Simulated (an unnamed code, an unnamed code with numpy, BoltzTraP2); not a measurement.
# BeTe: electron mobility, acoustic against temperature, fitted and tested on a withheld row

The database entry behind the starting cell differs from later determinations by our own check (an axis about 1.5 % short against later determinations), so it need not match the best structure at ambient conditions.

System: BeTe, 1 Be and 1 Te in the cell, space group F-43m. Cell as run: a = 4.005, b = 4.005, c = 4.005 Å, angles 60.0, 60.0, 60.0°, 2 atoms. From the study “What limits the mobility in BeTe”.

Method: DFT PBE, scalar-relativistic, plane waves, PAW (unnamed code). Settings shared by all rows: cutoff 420 eV. The relaxation-time mobilities include in-scattering, computed again from the inputs after a first pass without it. The continuum model cannot tell whether a carrier traps itself on a few atoms, as holes do in many halides and oxides. Two models stand side by side: the polaron model dresses the carrier and counts polar modes alone, while the relaxation-time model keeps the bare mass and adds acoustic and impurity scattering, so their mobilities need not agree. Hellwarth's formula also reads low where kT is well under the phonon energy, by about 3kT/2ħω. These are closed-form models on parabolic, isotropic bands, good for trends.

Models at n = N_ionised = 1e16 cm^-3; no intervalley or optical deformation scattering.

The table, with one value held back:

| temperature (K) | electron mobility, acoustic (cm²/Vs) |
| --- | --- |
| 100 | 14100 |
| 150 | 7680 |
| 200 | 4990 |
| 300 | 2720 |
| 400 | ? |
| 500 | 1260 |
| 700 | 762 |

Choose a law, fit it, and give the withheld electron mobility, acoustic (temperature = 400 K).

**Law.** Phonon-limited mobilities often follow a power of the temperature over a limited range, a straight line of ln μ against ln T. Only rows from 200 K up are used. In symbols, ln μ = c0 + c1 ln T, with electron mobility, acoustic in cm²/Vs.

**Fit.** Least squares on 4 rows: the means are 5.94195 for ln T and 7.5496 for ln μ; the sums about the means are Sxx = 0.916402 and Sxy = -1.37551. So c1 = Sxy/Sxx = -1.501 and c0 = 7.5496 − c1 × 5.94195 = 16.468.

| temperature (K) | ln T | ln μ | computed | fit | computed − fit |
| --- | --- | --- | --- | --- | --- |
| 200 | 5.2983 | 8.5152 | 4990 | 4990.3 | -0.3 |
| 300 | 5.7038 | 7.9084 | 2720 | 2715.1 | 4.9 |
| 500 | 6.2146 | 7.1389 | 1260 | 1261.3 | -1.3 |
| 700 | 6.5511 | 6.6359 | 762 | 761.1 | 0.9 |

The exponent is c1 = -1.5, so μ goes as T^-1.5 over this range. This recovers the T^(−3/2) law that the deformation-potential formula has built in.

**Prediction.** At temperature = 400 K, ln T = 5.9915, the fit gives ln μ = 7.4748, so the law predicts 1763.0 cm²/Vs. The computed value is 1760 cm²/Vs, 3.0 below the prediction (0.2 % of it). The row lies between fitted rows, so this is an interpolation.

Measured cost of this study's runs, whether or not they are used above (BeTe, 2 atoms), all on 2 threads of Arm Neoverse V2, shared host:

| program | run | level | k-mesh | cutoff | dense mesh | runs | wall time |
| --- | --- | --- | --- | --- | --- | --- | --- |
| unnamed code | SCF | PBE | 6×6×6 | 420 eV | – | 1 | 1.2 s |
| unnamed code | cell relaxation | PBE | 8×8×8 | 420 eV | – | 2 | 2.2 to 5.3 s each |
| unnamed code | SCF | PBE | 8×8×8 | 420 eV | – | 1 | 1.1 s |
| unnamed code | SCF | PBE, spin-orbit | 8×8×8 | 420 eV | – | 2 | 5 to 5.8 s each |
| unnamed code | SCF, dense-mesh levels and bands, from a saved state | PBE | 8×8×8 | 420 eV | 20×20×20 | 1 | 7.6 s |
| unnamed code | SCF and states at listed k-points, from a saved state | PBE | 8×8×8 | 420 eV | – | 1 | 3.6 s |
| BoltzTraP2 | BoltzTraP2 interpolation and integration | PBE | – | – | 20×20×20 | 1 | 6 s |
| unnamed code | SCF and states at listed k-points | PBE | 6×6×6 | 420 eV | – | 4 | 1 to 1.7 s each |
| unnamed code | relaxation of atoms and states at listed k-points | PBE | 6×6×6 | 420 eV | – | 2 | 3.7 to 3.8 s each |
| unnamed code | DFPT phonons | PBE | 8×8×8 | 420 eV | – | 1 | 25 s |
| unnamed code | SCF, dense-mesh levels and bands, from a saved state | PBE, spin-orbit | 8×8×8 | 420 eV | 18×18×18 | 1 | 35 s |
| unnamed code | SCF and states at listed k-points, from a saved state | PBE, spin-orbit | 8×8×8 | 420 eV | – | 1 | 20 s |
| BoltzTraP2 | BoltzTraP2 interpolation and integration | PBE, spin-orbit | – | – | 18×18×18 | 1 | 8 s |

[Hosts, paths, dates, database ids (printed as entryN), source tags and the programs' standing remarks are cut or masked in the printed files.]
